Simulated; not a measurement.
# Bands by layer and vacuum level of monolayer GeS, strain +1 %

Aim: the bands that angle-resolved photoemission would see on monolayer GeS, strain +1 %, and the vacuum level.

Main program and level: unnamed code; DFT, PBEsol, plane-wave PAW, scalar-relativistic; PAW set soft_1.

### Step 1. The starting structure

The structure is orthorhombic, space group Pnma (No. 62). Conventional cell: a = 10.481 Å, b = 3.646 Å, c = 4.299 Å, α = 90.00°, β = 90.00°, γ = 90.00°. Ge has 3 S at 2.44 to 2.45 Å nearest. Nearest to S lie 3 Ge at 2.44 to 2.45 Å. Farther neighbours and most contacts between anions are not listed.

Coordinates:

```cif
data_structure
_symmetry_space_group_name_H-M 'Pnma'
_symmetry_Int_Tables_number 62
_cell_length_a 10.4810
_cell_length_b 3.6460
_cell_length_c 4.2990
_cell_angle_alpha 90.000
_cell_angle_beta 90.000
_cell_angle_gamma 90.000
_cell_volume 164.28
loop_
_atom_site_label
_atom_site_type_symbol
_atom_site_symmetry_multiplicity
_atom_site_Wyckoff_symbol
_atom_site_fract_x
_atom_site_fract_y
_atom_site_fract_z
_atom_site_occupancy
Ge1 Ge 4 c 0.87790 0.75000 0.87230 1
S1 S 4 c 0.15050 0.75000 0.49770 1
```

### Step 2. The crystal that the slab is cut from

The crystal itself, as given and without relaxation, is the reference for what the surface changes.

input.yaml reads:

```yaml
crystal:
  lattice:
    - [10.481, 0.0, 0.0]
    - [0.0, 3.646, 0.0]
    - [0.0, 0.0, 4.299]
  atoms:
    - { symbol: Ge, position: [0.8779, 0.75, 0.8723] }
    - { symbol: Ge, position: [0.6221, 0.25, 0.3723] }
    - { symbol: Ge, position: [0.3779, 0.75, 0.6277] }
    - { symbol: Ge, position: [0.1221, 0.25, 0.1277] }
    - { symbol: S, position: [0.1505, 0.75, 0.4977] }
    - { symbol: S, position: [0.3495, 0.25, 0.9977] }
    - { symbol: S, position: [0.6505, 0.75, 0.0023] }
    - { symbol: S, position: [0.8495, 0.25, 0.5023] }
kpoints:
  mp_grid: { grid: [4, 8, 6] }
scf:
  occupations: { method: fermi_dirac, width: 0.02 }
  n_extra_bands: 12
hamiltonian:
  xc: pbesol
  pseudopotentials: { kind: paw, paw: { folder: soft_1 }, xc_functional: pbe }
output:
  forces: true
  stress: true
  dos:
    projected: true
    de: 0.05
    e_range: [-30, 12]
    nscf_kmesh: { grid: [4, 12, 10] }
```

On the command line:

```console
> dft run input.yaml --threads 4 --pin off --max-ram 11264MiB --backend cpu --events-out ev --progress --plain --runs-dir out
```

Numbers of over 12 decimals in the logs are rounded to 6 here.

The log of the run:

```text
scf.n_extra_bands = 12 over 40 filled bands (N_el = 80.0): the run solves 52 bands
Engine: dft, x86_64-unknown-linux-gnu
Pseudopotentials: kind: paw
Pseudopotential: Ge, paw, valence charge 14, recommended cutoff 420 eV (normal), soft_1/Ge.paw
Pseudopotential: S, paw, valence charge 6, recommended cutoff 420 eV (normal), soft_1/S.paw
Functional definition: PBEsol
  exchange = pbesol_x
  correlation = pbesol_c
Crystal: 8 atoms, lattice volume = 164.281 Å³
Basis set: ecut = 420 eV, 3225 PW (Γ), exchange–correlation on 144×50×60 points (8 copies of the dense FFT grid, shifted against one another)
Bands: 52, of which v1, the nominal top of the filled ones, is band 40 counted from 1 (39 counted from 0)
Symmetry: 8 space group operations
Space group: Pnma (ITA 62), of the structure as read, at distance tolerance 5.5e-5 Å
k-points: 60 of 192
Non-local potential: Ge, projectors of the file, l = 0: 2, l = 1: 2, l = 2: 3, l = 3: 1
Non-local potential: S, projectors of the file, l = 0: 2, l = 1: 2, l = 2: 1
PAW form: soft (Blöchl's): semilocal exchange-correlation on the pseudo side does not see the compensation charge
PAW frozen core: Ge, regenerated for the run's functional, and the local potential with it (the file was generated under x = pbe(κ = 0.804, μ = 0.219515), c = pbe(β = 0.066725))
PAW frozen core: S, regenerated for the run's functional, and the local potential with it (the file was generated under x = pbe(κ = 0.804, μ = 0.219515), c = pbe(β = 0.066725))
PAW one-centre angular grid: Ge, 590 points (default); XC on 64 Gauss nodes
PAW one-centre angular grid: S, 110 points (default); XC on 64 Gauss nodes
Initial density: superposition of atomic densities (chi_scale 0.1, normalization cell, long waves kept (reshape's long-wave potential 0.02 eV rms))
Initial wavefunctions: pseudopotential atomic-orbital guess
Functional: x = pbesol(κ = 0.804, μ = 0.123457), c = pbesol(β = 0.046)
SCF iter   1: F=—  HF=-20556.305798 eV  |F-HF|=—  |Δ(HF+E_count)|=         —  Δρ=2.88e-2  dr2=1.13e0  ethr=3.10e-3  ⟨swp⟩=6.2  Hψ=12652  notcnv=0  defer=7
preconditioner: auto → Resta (q_TF=auto, 2.420 Å⁻¹)  ε∞=2.8  [insulator: Δε(μ)=1.089 eV  Ē_g=19.196 eV  σ=0.020 eV  W_gap=1.00  n_scr=44 (ndim 8)  ℏωp=25.9 eV  f_vac=0.000  D(μ)=0.00/eV (n_scr^D=0)  ε∞_Penn≈2.8]
SCF iter   2: F=—  HF=-20556.060306 eV  |F-HF|=—  |Δ(HF+E_count)|=   2.45e-1  Δρ=1.48e-2  dr2=2.74e-1  ethr=1.42e-3  ⟨swp⟩=2.1  Hψ=4006  notcnv=0  defer=326
SCF iter   3: F=—  HF=-20556.006093 eV  |F-HF|=—  |Δ(HF+E_count)|=   5.42e-2  Δρ=2.36e-3  dr2=7.89e-3  ethr=3.42e-4  ⟨swp⟩=3.2  Hψ=5629  notcnv=0  defer=326
SCF iter   4: F=—  HF=-20556.003793 eV  |F-HF|=—  |Δ(HF+E_count)|=   2.30e-3  Δρ=9.31e-4  dr2=1.28e-3  ethr=9.87e-6  ⟨swp⟩=2.0  Hψ=5588  notcnv=0  defer=326
SCF iter   5: F=—  HF=-20556.003688 eV  |F-HF|=—  |Δ(HF+E_count)|=   1.05e-4  Δρ=2.52e-4  dr2=1.09e-4  ethr=1.60e-6  ⟨swp⟩=2.0  Hψ=5194  notcnv=0  defer=326
SCF iter   6: F=—  HF=-20556.003726 eV  |F-HF|=—  |Δ(HF+E_count)|=   3.81e-5  Δρ=6.56e-5  dr2=5.54e-6  ethr=1.37e-7  ⟨swp⟩=3.0  Hψ=5194  notcnv=0  defer=326
SCF iter   7: F=—  HF=-20556.003798 eV  |F-HF|=—  |Δ(HF+E_count)|=   7.23e-5  Δρ=1.06e-5  dr2=1.75e-7  ethr=6.92e-9  ⟨swp⟩=2.0  Hψ=4116  notcnv=0  defer=326
SCF iter   8: F=-20556.003798 eV  HF=-20556.003798 eV  |F-HF|=3.61e-9  |Δ(HF+E_count)|=   1.29e-7  Δρ=2.08e-6  dr2=8.37e-9  ethr=1.25e-10  ⟨swp⟩=11.9  Hψ=14905  notcnv=0
SCF 1 converged in 8 iterations: F = -20556.003798 eV  dr2 = 8.37e-9
  greatest PAW one-centre occupation: 0.998 electrons in one spin orbital (limit 2), on the Ge atom at site 2 (counted from 0), in its partial waves of l = 2
NSCF: frozen V_eff on 126 k-points
SCF converged after 8 iterations
Free energy (F): -20556.003798 eV
Harris-Foulkes:  -20556.003798 eV  (|F-HF|=3.61e-9)
Internal energy: -20556.003798 eV  (E = F + TS)
E sigma→0 (E₀):  -20556.003798 eV
Fermi energy:    7.978870 eV
--- Per-component energies (eV) ---
  E_band       = -609.350538
  E_kinetic    = 785.185656
  E_local      = -9403.090311  (includes V_loc(G=0)·N_el)
  E_nonlocal   = 998.060759
  E_hartree    = 4382.118745
  E_xc         = -637.007433
  E_vxc        = -590.594204  (∫ρ·V_xc dr)
  E_paw        = -10235.114295  (= ΣΔE_a)
  E_vpaw       = -1163.149086  (= ΣTr[D̂ρ^β])
  E_aug_tail   = 0.000068  (compensation charges beyond the density's cutoff)
  E_ewald      = -6450.076537
  E_core_change = 3.919549  (= ΣΔE_core)
  E_smearing   = -0.000000  (= −TS)
  E_closure    = -0.000000  (closes the sum)
  Σ components = -20556.003798   (vs F -20556.003798, Δ=0.00e0)
--- Forces (eV/Å), atoms counted from 1 ---
  atom   1  Ge     0.04263162     0.00000000     0.07058997
  atom   2  Ge    -0.04263162     0.00000000     0.07058997
  atom   3  Ge     0.04263162    -0.00000000    -0.07058997
  atom   4  Ge    -0.04263162    -0.00000000    -0.07058997
  atom   5  S     -0.01809704     0.00000000     0.07663743
  atom   6  S      0.01809704     0.00000000     0.07663743
  atom   7  S     -0.01809704    -0.00000000    -0.07663743
  atom   8  S      0.01809704    -0.00000000    -0.07663743
  max |Σ_I F_I| component: 3.47e-18 eV/Å
--- Stress (GPa, compression-positive) ---
       -1.145622       0.000000      -0.000000
        0.000000      -0.830788      -0.000000
       -0.000000      -0.000000      -0.930421
  P = ⅓ Tr σ = -0.9689 GPa (-9.689 kbar)
--- Band table (eV; the first three rows and the last of 60) ---
  k-point 0: bands = [... 36 lower, 5.7906, 6.5906, 6.6005, 7.4484, 8.5015, 9.9292, 10.1248, 10.4282, ... 8 higher]
  k-point 1: bands = [... 36 lower, 5.8621, 6.1259, 7.0318, 7.3400, 8.6365, 9.7582, 10.1585, 10.2517, ... 8 higher]
  k-point 2: bands = [... 36 lower, 5.8363, 6.9881, 7.0383, 7.4163, 8.9460, 9.2807, 9.5014, 9.9647, ... 8 higher]
  k-point 59: bands = [... 36 lower, 6.0069, 6.0069, 6.0069, 6.0069, 10.2116, 10.2116, 10.2116, 10.2116, ... 8 higher]
```

It took 9.6 s on 4 threads of Intel Xeon 6975P-C (Granite Rapids), shared host; peak memory 0.81 GiB; 37 s of CPU time.

Numbers from this step:

* free energy: -20556.0038 eV
* Fermi energy: 7.979 eV
* symmetry operations: 8
* pressure: -0.9689 GPa
* gap on the k-mesh: 1.053 eV
* zero of energy: valence-band maximum
* share of occupied states in no projected shell: 0.0041 of the occupied states in the window

The DOS has structure finer than the step of the table below, so its rows give means over 1 eV, whole bins alone (the curve runs from -25.9 to 3.81 eV). Peaks (eV: height): total -24.4: 296; S 3p -3.6: 3.63, -2.8: 4.13, -2.3: 5.11, -1.2: 3.66; Ge 4p -12.6: 1.59, -4.1: 1.60, 2.7: 4.10, 3.5: 4.04; Ge 4s -12.9: 0.510, -8.2: 3.24, -7.5: 1.91, -0.6: 1.04; S 3s -12.6: 8.22.

Table of DOS by E, zero at the valence-band maximum; means over each step; values in states/eV/cell:

```
E (eV)   total     S 3p    Ge 4p   Ge 4s    S 3s    Ge 3d
   -25       0        0        0       0       0        0
   -24    40.0   0.0307  0.00488  4.4e-4  0.0137     39.9
   -23       0        0        0       0       0        0
   -22       0        0        0       0       0        0
   -21       0        0        0       0       0        0
   -20       0        0        0       0       0        0
   -19       0        0        0       0       0        0
   -18       0        0        0       0       0        0
   -17       0        0        0       0       0        0
   -16       0        0        0       0       0        0
   -15  0.0610   7.6e-4  0.00490  0.0190  0.0362        0
   -14    2.07   0.0553    0.376   0.415    1.22  0.00125
   -13    4.85   0.0835    0.814   0.407    3.53   0.0101
   -12    1.01  0.00702    0.139  0.0364   0.825  0.00275
   -11       0        0        0       0       0        0
   -10       0        0        0       0       0        0
    -9    1.16    0.340   0.0593   0.693  0.0597   4.9e-4
    -8    4.19     1.19    0.235    2.42   0.312  0.00185
    -7    1.76    0.526    0.118   0.840   0.270  0.00124
    -6   0.821    0.226   0.0941   0.345   0.153   4.8e-4
    -5    2.97     1.66     1.01   0.183  0.0969  0.00257
    -4    4.89     3.08     1.49   0.176   0.103  0.00588
    -3    5.10     3.48     1.27   0.182   0.102  0.00637
    -2    5.19     3.54     1.14   0.372  0.0651  0.00588
    -1    4.67     2.60     1.07   0.834  0.0700  0.00255
     0    1.25    0.738    0.177   0.296  0.0100   6.6e-4
     1   0.369   0.0618    0.217  0.0282  0.0413        0
     2    4.03    0.815     2.33   0.250   0.348  0.00165
     3    6.05     1.39     3.56   0.171   0.270  0.00224
```

Simulated valence spectra by photon energy, shown to 13 eV, since a deeper line would dwarf them at some energies; the 100 % can be that line's tail at the edge; this run's widths, added to any smearing of the DOS itself: Gaussian 0.45 eV, Lorentzian 0.05 eV plus 0.03 an eV of depth. Intensity against binding energy, zero at the valence-band maximum; values in % of the maximum within 13 eV:

```
binding energy (eV)  21.2 eV  60 eV  1486.7 eV  5950 eV
               -1.0    0.796  0.911      0.781    0.502
               -0.5     1.45   1.51       1.17    0.871
                0.0     14.5   14.2       9.37     9.41
                0.5     52.1   48.5       32.9     33.3
                1.0     72.2   62.3       41.8     38.4
                1.5     65.1   53.7       34.9     29.6
                2.0     87.2   70.2       35.3     22.5
                2.5     96.8   77.5       36.1     19.4
                3.0     89.1   69.3       34.7     19.1
                3.5     84.0   64.0       33.9     19.3
                4.0     80.9   60.4       33.3     19.0
                4.5     68.1   50.3       29.9     18.3
                5.0     47.7   36.6       24.0     16.7
                5.5     16.3   16.4       13.4     12.8
                6.0     8.60   15.1       15.2     18.2
                6.5     8.94   18.7       19.1     24.0
                7.0     12.5   26.3       27.3     35.5
                7.5     19.2   39.6       42.4     57.6
                8.0     25.0   52.0       58.1     82.0
                8.5     22.5   46.6       52.6     74.9
                9.0     7.09   15.1       17.0     23.3
                9.5     1.73   4.67       5.31     6.09
               10.0    0.872   3.42       3.90     3.82
               10.5    0.569   3.57       4.02     3.63
               11.0    0.415   4.75       5.20     4.63
               11.5        -   8.50       8.93     8.25
               12.0        -   27.5       27.6     26.9
               12.5        -   90.1       89.7     89.1
```

Recipe: projected DOS times atomic cross section and asymmetry factor (linear light, 0° from the polarisation), occupied states only, Fermi edge at 300 K, a Lorentzian width of 0.05 eV growing by 0.03 eV per eV of binding energy, and a resolution of 0.45 eV. Curves are cut 10 eV under the photon energy, above any shell that the free atom's threshold puts out of reach, or at the lower edge of the window: 11.2 eV at 21.2 eV, 25.9 eV at 60 eV, 25.9 eV at 1486.7 eV and 25.9 eV at 5950 eV. Matrix elements of the solid and inelastic losses aren't modelled, nor non-dipole terms, which matter above 3 keV.

How the area divides among the shells (%):

```
shell  21.2 eV  60 eV  1486.7 eV  5950 eV
Ge 4s      0.0    5.9        7.8     37.8
Ge 4p     20.9    0.6        3.6      6.1
Ge 3d      0.0   55.6       74.4     25.5
 S 3s      0.0   14.5        9.7     27.9
 S 3p     79.1   23.4        4.6      2.7
```

### Step 3. Relaxing the atoms

System of this step: GeS. The cell holds 4 atoms: 2 Ge and 2 S. Its edges and angles: a = 3.682 Å, b = 4.342 Å, c = 17.681 Å, α = 90.0°, β = 90.0°, γ = 90.0°. It derives from GeS. How the cell was made: sheets cut from a layered crystal; 1 sheet; biaxial strain (%): 1. Regions: L1, 2 atoms (1 S and 1 Ge); L2, 2 atoms (1 Ge and 1 S). Vacuum lies along c.

The cut or typed positions aren't at rest, and spectra shift with geometry, so the relaxation comes first. A dispersion term is on.

input.yaml reads:

```yaml
crystal:
  lattice:
    - [3.68246, 0.0, 0.0]
    - [0.0, 4.34199, 0.0]
    - [0.0, 0.0, 17.6810398]
  atoms:
    - { symbol: Ge, position: [0.75, 0.6277, 0.575816802] }
    - { symbol: S, position: [0.25, 0.9977, 0.558981797] }
    - { symbol: S, position: [0.75, 0.4977, 0.441018203] }
    - { symbol: Ge, position: [0.25, 0.1277, 0.424183198] }
kpoints:
  mp_grid: { grid: [6, 6, 1] }
scf:
  occupations: { method: fermi_dirac, width: 0.02 }
  n_extra_bands: 8
hamiltonian:
  xc: pbesol
  pseudopotentials: { kind: paw, paw: { folder: soft_1 }, xc_functional: pbe }
  dispersion: d3bj
output:
  forces: true
  write_potential: true
  volumetric_format: []
relax:
  f_tol: 0.03
  max_steps: 45
```

The log of the run:

```text
[...]
Crystal: 4 atoms, lattice volume = 282.706 Å³
Basis set: ecut = 420 eV, 5541 PW (Γ), exchange–correlation on 50×60×240 points (8 copies of the dense FFT grid, shifted against one another)
Bands: 28, of which v1, the nominal top of the filled ones, is band 20 counted from 1 (19 counted from 0)
Symmetry: 4 space group operations
[...]
k-points: 16 of 36 (time reversal used)
[...]
SCF iter   1: F=—  HF=-10278.729254 eV  |F-HF|=—  |Δ(HF+E_count)|=         —  Δρ=1.93e-2  dr2=1.73e0  ethr=3.10e-3  ⟨swp⟩=9.1  Hψ=2631  notcnv=0
[...]
SCF iter   6: F=-10278.273155 eV  HF=-10278.273148 eV  |F-HF|=6.16e-6  |Δ(HF+E_count)|=   7.46e-5  Δρ=4.14e-5  dr2=5.36e-6  ethr=5.63e-8  ⟨swp⟩=12.5  Hψ=3932  notcnv=0
SCF 1 converged in 6 iterations: F = -10278.273155 eV  dr2 = 5.36e-6
[...]
relax step   1: F+E_penalty+E_count = -10278.27315453 eV  Δ(F+E_penalty+E_count) = +0.000e0 eV  max|allowed force component| = 4.422e-1 eV/Å  Δτ_max = 0.0000 Å  (6 SCF iters, dr2 threshold 2.25e-5 eV, accepted)
[...]
iter 1 solved again at ethr=2.22e-5 eV; its pass at ethr=3.10e-3 eV (dr2=8.90e-3 eV) is discarded
[...]
SCF iter   4: F=-10278.302665 eV  HF=-10278.302664 eV  |F-HF|=7.91e-7  |Δ(HF+E_count)|=   4.36e-6  Δρ=4.92e-5  dr2=6.00e-6  ethr=3.06e-8  ⟨swp⟩=11.0  Hψ=3719  notcnv=0
SCF 2 converged in 4 iterations: F = -10278.302665 eV  dr2 = 6.00e-6
relax step   2: F+E_penalty+E_count = -10278.30266477 eV  Δ(F+E_penalty+E_count) = -2.951e-2 eV  max|allowed force component| = 1.129e-1 eV/Å  Δτ_max = 0.0585 Å  (4 SCF iters, dr2 threshold 1.22e-5 eV, accepted)
SCF iter   1: F=—  HF=-10278.308018 eV  |F-HF|=—  |Δ(HF+E_count)|=         —  Δρ=9.74e-4  dr2=1.18e-3  ethr=6.34e-5  ⟨swp⟩=4.6  Hψ=1216  notcnv=0  defer=48
[...]
SCF iter   6: F=-10278.307946 eV  HF=-10278.307946 eV  |F-HF|=8.13e-9  |Δ(HF+E_count)|=   4.23e-8  Δρ=2.14e-6  dr2=1.47e-8  ethr=2.50e-10  ⟨swp⟩=10.8  Hψ=2945  notcnv=0
SCF 3 converged in 6 iterations: F = -10278.307946 eV  dr2 = 1.47e-8
relax step   3: F+E_penalty+E_count = -10278.30794596 eV  Δ(F+E_penalty+E_count) = -5.281e-3 eV  max|allowed force component| = 3.932e-2 eV/Å  Δτ_max = 0.0294 Å  (6 SCF iters, accepted)
SCF iter   1: F=—  HF=-10278.308602 eV  |F-HF|=—  |Δ(HF+E_count)|=         —  Δρ=3.79e-4  dr2=3.39e-4  ethr=4.87e-6  ⟨swp⟩=3.3  Hψ=1130  notcnv=0  defer=50
[...]
SCF iter   5: F=-10278.308470 eV  HF=-10278.308470 eV  |F-HF|=1.07e-8  |Δ(HF+E_count)|=   6.91e-8  Δρ=2.86e-6  dr2=1.77e-8  ethr=2.50e-10  ⟨swp⟩=10.2  Hψ=2842  notcnv=0
SCF 4 converged in 5 iterations: F = -10278.308470 eV  dr2 = 1.77e-8
[...]
relax step   4: F+E_penalty+E_count = -10278.30846973 eV  Δ(F+E_penalty+E_count) = -5.238e-4 eV  max|allowed force component| = 2.173e-2 eV/Å  Δτ_max = 0.0116 Å  (5 SCF iters, accepted)
NSCF: frozen V_eff on 16 k-points
the band table was solved once a step of the walk had ended and its energy, with any forces and stress, was formed, with the checks that follow a solve (2993 applications of the Hamiltonian). They found nothing against the state; the energy, forces and stress were not computed again (output.eigenvalues in the input reference)
SCF converged after 5 iterations
Free energy (F): -10278.308470 eV
[...]
Internal energy: -10278.308470 eV  (E = F + TS)
E sigma→0 (E₀):  -10278.308470 eV
Fermi energy:    -0.653192 eV
[...]
--- Forces (eV/Å), atoms counted from 1 ---
  atom   1  Ge     0.00000000    -0.00915394    -0.02172671
  atom   2  S     -0.00000000     0.00916535    -0.01798851
  atom   3  S     -0.00000000     0.00916535     0.01798851
  atom   4  Ge     0.00000000    -0.00915394     0.02172671
  max |Σ_I F_I| component: 2.28e-5 eV/Å
--- Band table (eV; the first three rows and the last of 16) ---
  k-point 0: bands = [... 16 lower, -4.5571, -3.0930, -3.0848, -1.5588, 0.3780, 1.2637, 2.0336, 2.9399, ... 4 higher]
  k-point 1: bands = [... 16 lower, -4.4208, -3.1030, -2.4630, -1.9047, 0.6429, 1.4493, 1.4603, 2.5031, ... 4 higher]
  k-point 2: bands = [... 16 lower, -3.7970, -3.2244, -2.4265, -1.5188, 0.4815, 1.1838, 1.6372, 1.9720, ... 4 higher]
  k-point 15: bands = [... 16 lower, -5.1823, -5.1823, -2.7527, -2.7527, 2.1440, 2.1440, 3.3485, 3.3485, ... 4 higher]
--- Relaxed structure (4 steps of the walk, 4 accepted, 0 SCFs on fresh bases) ---
  F+E_penalty+E_count = -10278.30846973 eV   max|allowed force component| = 2.173e-2 eV/Å
  atoms:
    - { symbol: Ge, position: [0.750000, 0.624094, 0.570672] }
    - { symbol: S, position: [0.25, 1.001306, 0.560903] }
    - { symbol: S, position: [0.750000, 0.501306, 0.439097] }
    - { symbol: Ge, position: [0.25, 0.124094, 0.429328] }
```

Wall time 4.8 s (4 threads); peak memory 0.55 GiB; 17 s of CPU time.

Step by step:

```
step  energy less that of the first step (eV)  largest force component (eV/Å)
   1                                   0.0000                          0.4422
   2                                  -0.0295                          0.1129
   3                                  -0.0348                          0.0393
   4                                  -0.0353                          0.0217
```

Forces are held to the 4 operations that the run works with; a distortion that breaks them can't arise in this run.

The atoms that moved most (Å):

```
atom     dx      dy      dz  length
 Ge1  0.000  -0.016  -0.091   0.092
 Ge4  0.000  -0.016   0.091   0.092
  S2  0.000   0.016   0.034   0.037
  S3  0.000   0.016  -0.034   0.037
```

The relaxed structure:

```xyz
4
Lattice="3.6825 0.0000 0.0000 0.0000 4.3420 0.0000 0.0000 0.0000 17.6810" Properties=species:S:1:pos:R:3
Ge    2.7618    2.7098   10.0901
S     0.9206    4.3477    9.9173
S     2.7618    2.1767    7.7637
Ge    0.9206    0.5388    7.5910
```

Numbers from this step:

```
free energy                                                         : -10278.3085 eV
Fermi energy                                                        : -0.6532 eV
symmetry operations                                                 : 4
gap on the k-mesh                                                   : 1.730 eV
ionisation potential, upper face                                    : 5.096 eV
upper vacuum level less the lowest empty level (Kohn–Sham affinity) : 3.366 eV
ionisation potential, lower face                                    : 5.096 eV
```

The relaxation ends 8.8 meV an atom lower, with a largest force component of 0.022 eV/Å.

[end of part 1 of 3]

[Logs are printed without paths, hosts, clocks, repeated set-up lines and the standing remarks that a program may print on its own settings, such as how far it seeks lower states.]

[Hosts, paths, dates, database ids (printed as entryN), source tags and the programs' standing remarks are cut or masked in the printed files.]

[Maps of the electrostatic potential energy from the program leave out the sawtooth potential of an applied field or a dipole correction, so their vacuum need not be flat; work functions include it.]
